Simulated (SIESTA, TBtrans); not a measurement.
# Green-function transport: 1,2-ethanediamine between adatoms on two Au(111) faces, 3 x 3 cell, first of a series

The experiment to be met: break-junction conductances of alkanediamines with 2 to 8 carbon atoms on gold decay with β = 0.91 ± 0.03 per methylene group (Single-molecule circuits with well-defined molecular conductance (2006), arXiv cond-mat/0603281). How does the conductance change along a series of junctions, the first being 1,2-ethanediamine between adatoms on two Au(111) faces, 3 x 3 cell? The current runs along the third cell vector; the first and last atoms are layers of the leads.

Program: SIESTA 5.4.2 and TBtrans 5.4.2. Level of theory: LDA, numerical atomic orbitals (DZP, SZP on the leads), PseudoDojo norm-conserving files converted to PSML; Green functions with half-infinite leads, in the first sound run; inputs show where later runs differ. Results are calculated unless marked as measured.

## 1. The starting structure

The cell holds 86 atoms: 74 Au, 8 H, 2 N and 2 C. Its edges and angles: a = 8.846 Å, b = 8.846 Å, c = 27.072 Å, α = 90.0°, β = 90.0°, γ = 60.0°. Regions: left electrode layer, 27 atoms (27 Au); scattering region, 32 atoms (20 Au, 8 H, 2 N and 2 C); right electrode layer, 27 atoms (27 Au). The structure's axis is c.

Structure file:

```xyz
86
Lattice="8.8459 0.0000 0.0000 4.4230 7.6608 0.0000 0.0000 0.0000 27.0722" Properties=species:S:1:pos:R:3 pbc="T T T"
Au    0.0000    0.0000    1.2038
Au    1.4743    2.5536    1.2038
Au    2.9486    5.1072    1.2038
Au    2.9486    0.0000    1.2038
Au    4.4230    2.5536    1.2038
Au    5.8973    5.1072    1.2038
Au    5.8973    0.0000    1.2038
Au    7.3716    2.5536    1.2038
Au    8.8459    5.1072    1.2038
Au    1.4743    0.8512    3.6113
Au    2.9486    3.4048    3.6113
Au    4.4230    5.9584    3.6113
Au    4.4230    0.8512    3.6113
Au    5.8973    3.4048    3.6113
Au    7.3716    5.9584    3.6113
Au    7.3716    0.8512    3.6113
Au    8.8459    3.4048    3.6113
Au   10.3202    5.9584    3.6113
Au    2.9486    1.7024    6.0189
Au    4.4230    4.2560    6.0189
Au    5.8973    6.8096    6.0189
Au    5.8973    1.7024    6.0189
Au    7.3716    4.2560    6.0189
Au    8.8459    6.8096    6.0189
Au    8.8459    1.7024    6.0189
Au   10.3202    4.2560    6.0189
Au   11.7945    6.8096    6.0189
Au    4.4230    2.5536    8.1857
H     3.6852    0.4663    9.0550
H     5.3135    0.3848    9.0653
N     4.5235    0.9435    9.3846
C     4.5067    0.9780   10.8470
H     6.6594    1.2201   11.0327
H     5.7532    2.7374   11.0776
H     3.5987    1.4935   11.1795
H     8.8826    7.6108   11.2245
C     5.7456    1.6933   11.4102
N     5.7671    1.6615   12.8725
H     5.8560    0.6980   13.1918
H     6.5995    2.1489   13.2021
Au    4.4230    2.5536   14.0715
Au    1.4743    0.8512   16.2383
Au    2.9486    3.4048   16.2383
Au    4.4230    5.9584   16.2383
Au    4.4230    0.8512   16.2383
Au    5.8973    3.4048   16.2383
Au    7.3716    5.9584   16.2383
Au    7.3716    0.8512   16.2383
Au    8.8459    3.4048   16.2383
Au   10.3202    5.9584   16.2383
Au    2.9486    1.7024   18.6458
Au    4.4230    4.2560   18.6458
Au    5.8973    6.8096   18.6458
Au    5.8973    1.7024   18.6458
Au    7.3716    4.2560   18.6458
Au    8.8459    6.8096   18.6458
Au    8.8459    1.7024   18.6458
Au   10.3202    4.2560   18.6458
Au   11.7945    6.8096   18.6458
Au    0.0000    0.0000   21.0534
Au    1.4743    2.5536   21.0534
Au    2.9486    5.1072   21.0534
Au    2.9486    0.0000   21.0534
Au    4.4230    2.5536   21.0534
Au    5.8973    5.1072   21.0534
Au    5.8973    0.0000   21.0534
Au    7.3716    2.5536   21.0534
Au    8.8459    5.1072   21.0534
Au    1.4743    0.8512   23.4609
Au    2.9486    3.4048   23.4609
Au    4.4230    5.9584   23.4609
Au    4.4230    0.8512   23.4609
Au    5.8973    3.4048   23.4609
Au    7.3716    5.9584   23.4609
Au    7.3716    0.8512   23.4609
Au    8.8459    3.4048   23.4609
Au   10.3202    5.9584   23.4609
Au    2.9486    1.7024   25.8685
Au    4.4230    4.2560   25.8685
Au    5.8973    6.8096   25.8685
Au    5.8973    1.7024   25.8685
Au    7.3716    4.2560   25.8685
Au    8.8459    6.8096   25.8685
Au    8.8459    1.7024   25.8685
Au   10.3202    4.2560   25.8685
Au   11.7945    6.8096   25.8685
```

## 2. Bulk run of the lead

First the electrode alone: a periodic run of one principal layer, saved for the self-energies. Its Fermi level is the reference for all that follows.

ELEC.fdf reads:

```
SystemLabel ELEC
NumberOfAtoms 27
NumberOfSpecies 4
%block ChemicalSpeciesLabel
  1 79 Au
  2 1 H
  3 7 N
  4 6 C
%endblock ChemicalSpeciesLabel
LatticeConstant 1.0 Ang
%block LatticeVectors
  8.845906 0.000000 0.000000
  4.422953 7.660779 0.000000
  0.000000 0.000000 7.222652
%endblock LatticeVectors
AtomicCoordinatesFormat Ang
%block AtomicCoordinatesAndAtomicSpecies
  0.000000 0.000000 1.203775 1
  1.474318 2.553593 1.203775 1
  2.948635 5.107186 1.203775 1
  2.948635 0.000000 1.203775 1
  4.422953 2.553593 1.203775 1
  5.897271 5.107186 1.203775 1
  5.897271 0.000000 1.203775 1
  7.371588 2.553593 1.203775 1
  8.845906 5.107186 1.203775 1
  1.474318 0.851198 3.611326 1
  2.948635 3.404791 3.611326 1
  4.422953 5.958384 3.611326 1
  4.422953 0.851198 3.611326 1
  5.897271 3.404791 3.611326 1
  7.371588 5.958384 3.611326 1
  7.371588 0.851198 3.611326 1
  8.845906 3.404791 3.611326 1
  10.320223 5.958384 3.611326 1
  2.948635 1.702395 6.018877 1
  4.422953 4.255988 6.018877 1
  5.897271 6.809581 6.018877 1
  5.897271 1.702395 6.018877 1
  7.371588 4.255988 6.018877 1
  8.845906 6.809581 6.018877 1
  8.845906 1.702395 6.018877 1
  10.320223 4.255988 6.018877 1
  11.794541 6.809581 6.018877 1
%endblock AtomicCoordinatesAndAtomicSpecies
XC.Functional LDA
XC.Authors PW92
PAO.BasisSize DZP
PAO.EnergyShift 0.01 Ry
PAO.SplitNorm 0.15
Mesh.Cutoff 300 Ry
ElectronicTemperature 300 K
Spin non-polarized
MaxSCFIterations 200
SCF.MustConverge true
SCF.DM.Tolerance 0.0001
SCF.H.Tolerance 0.001 eV
SCF.Mixer.Method Pulay
SCF.Mixer.Weight 0.05
SCF.Mixer.History 10
WriteMullikenPop 1
%block PAO.BasisSizes
  Au SZP
%endblock PAO.BasisSizes
%block kgrid.MonkhorstPack
  4 0 0 0.0
  0 4 0 0.0
  0 0 14 0.0
%endblock kgrid.MonkhorstPack
Diag.ParallelOverK true
TS.HS.Save true
TS.DE.Save true
```

The run is started by

```sh
$ OMP_NUM_THREADS=1 mpirun -n 8 siesta ELEC.fdf > s0.lead.out
```

Output:

```text
[set-up: chosen lines alone; mixer, timer, moment and ruler lines and repeats of a warning are left out throughout]
                           *  WELCOME TO SIESTA  *
reinit: Reading from file ELEC.fdf
reinit: System Label: ELEC
Semicore shell(s) with  8 electrons included in the valence for Au
%block PAO.Basis                 # Define Basis set
# WARNING: This information might be incomplete!
Au                    5                    # Species label, number of l-shells
 n=5   0   1                         # n, l, Nzeta
   2.437
   1.000
 n=6   0   1                         # n, l, Nzeta
   6.057
   1.000
 n=5   1   1                         # n, l, Nzeta
   2.867
   1.000
 n=6   1   1                         # n, l, Nzeta
   6.057
   1.000
 n=5   2   1                         # n, l, Nzeta
   4.668
   1.000
H                     1                    # Species label, number of l-shells
 n=1   0   2 P   1                   # n, l, Nzeta, Polarization, NzetaPol
   5.296      3.586
   1.000      1.000
N                     2                    # Species label, number of l-shells
 n=2   0   2                         # n, l, Nzeta
   3.968      2.641
   1.000      1.000
 n=2   1   2 P   1                   # n, l, Nzeta, Polarization, NzetaPol
   4.762      3.163
   1.000      1.000
C                     2                    # Species label, number of l-shells
 n=2   0   2                         # n, l, Nzeta
   4.511      3.076
   1.000      1.000
 n=2   1   2 P   1                   # n, l, Nzeta, Polarization, NzetaPol
   5.414      3.684
   1.000      1.000
%endblock PAO.Basis
siesta: System type = bulk
initatomlists: Number of atoms, orbitals, and projectors:     27   351   675
redata: Spin configuration                          = none
redata: Mesh Cutoff                                 =   300.0000 Ry
redata: Max. number of SCF Iter                     =      200
Total number of electrons:   513.000000
siesta: k-grid: Number of k-points = 124
Attempting to read DM from file... Failed...
InitMesh: MESH = 80 x 80 x 80 = 512000
InitMesh: Mesh cutoff (required, used) =   300.000   301.395 Ry
[...]
iscf     Eharris(eV)        E_KS(eV)     FreeEng(eV)     dDmax    Ef(eV) dHmax(eV)
   scf:    1  -108277.462990  -108315.088460  -108315.134809  0.645339  0.389610  9.651940
   scf:    2  -108329.483890  -108322.353270  -108322.398226  0.014049  0.165187  8.838265
   scf:    3  -108381.789801  -108359.788479  -108359.806409  0.145403 -1.897662  0.048955
   scf:    4  -108359.782730  -108359.785805  -108359.803708  0.000747 -1.912279  0.040148
   scf:    5  -108359.794230  -108359.790998  -108359.809438  0.002086 -1.931429  0.008005
   scf:    6  -108359.790951  -108359.790983  -108359.809403  0.000157 -1.932058  0.015000
   scf:    7  -108359.791223  -108359.791107  -108359.809470  0.000341 -1.929812  0.006105
   scf:    8  -108359.791097  -108359.791108  -108359.809482  0.000146 -1.928917  0.002808
mix: Pulay -- inversion failed, > SVD [rank/size] 3 / 7
   scf:    9  -108359.791116  -108359.791113  -108359.809485  0.000038 -1.929483  0.000305
SCF Convergence by DM+H criterion
max |DM_out - DM_in|         :     0.0000381781
max |H_out - H_in|      (eV) :     0.0003048975
SCF cycle converged after 9 iterations
[...]
siesta: E_KS(eV) =          -108359.7911
[...]
Max    0.014131    constrained
[...]
siesta: Final energy (eV):
siesta:  Band Struct. =  -17191.527388
siesta:       Kinetic =   31042.928091
siesta:       Hartree =   19835.477837
siesta:         Edftu =       0.000000
siesta:       Eso     =       0.000000
siesta:    Ext. field =       0.000000
siesta:         Exch. =  -16958.560877
siesta:         Corr. =   -1461.765531
siesta:     Bulk bias =       0.000000
siesta:   Exch.-corr. =  -18420.326408
siesta:  Ion-electron =  -74249.585410
siesta:       Ion-ion =  -66568.285223
siesta:       Ekinion =       0.000000
siesta: D3 dispersion =       0.000000
siesta:         Total = -108359.791113
siesta:         Fermi =      -1.929483
[...]
WARNING: BASIS_ENTHALPY and BASIS_HARRIS_ENTHALPY files are deprecated. They will be removed in future releases.
[...]
Mulliken Atomic Populations:
Atom #   charge [q] valence [e]  Species
     1     0.000003   18.999997  Au
     2     0.000002   18.999998  Au
     3     0.000001   18.999999  Au
     4     0.000002   18.999998  Au
     5    -0.000013   19.000013  Au
     6     0.000002   18.999998  Au
     7     0.000002   18.999998  Au
     8     0.000002   18.999998  Au
     9     0.000018   18.999982  Au
    10     0.000003   18.999997  Au
    11    -0.000011   19.000011  Au
    12     0.000003   18.999997  Au
    13    -0.000011   19.000011  Au
    14    -0.000011   19.000011  Au
    15    -0.000000   19.000000  Au
    16     0.000003   18.999997  Au
    17     0.000000   19.000000  Au
    18    -0.000000   19.000000  Au
    19     0.000016   18.999984  Au
    20     0.000016   18.999984  Au
    21    -0.000008   19.000008  Au
    22     0.000016   18.999984  Au
    23    -0.000006   19.000006  Au
    24    -0.000006   19.000006  Au
    25    -0.000007   19.000007  Au
    26    -0.000007   19.000007  Au
    27    -0.000008   19.000008  Au
--------------------
 Total    -0.000000
[...]
Job completed
Job completed
```

It took 62 s on 8 MPI ranks of Arm Neoverse N1, shared host; peak memory 1.7 GiB.

This step gave:

- free energy: -108359.8095 eV
- Fermi energy: -1.929 eV
- orbitals: 351
- largest coupling past the next principal layer: 0 eV

SIESTA lists orbital radii in bohr. The longest on the lead's atoms, 6.06 bohr, is 3.21 Å, so two such orbitals overlap up to 6.41 Å; the nearest atoms of layers two apart are 9.78 Å apart. The projectors of the pseudopotentials let the Hamiltonian reach a little farther than the overlap.

A principal layer may touch only the next one. The stored Hamiltonian has no element past the next layer.

(Part 1 of 4 ends here.)

[Logs are printed without paths, hosts, clocks, repeated set-up lines and the standing remarks that a program may print on its own settings, such as how far it seeks lower states.]

[Hosts, paths, dates, database ids (printed as entryN), source tags and the programs' standing remarks are cut or masked in the printed files.]

[The hand estimate by Mott's formula is printed only where it lies within 25 % of the full integral.]
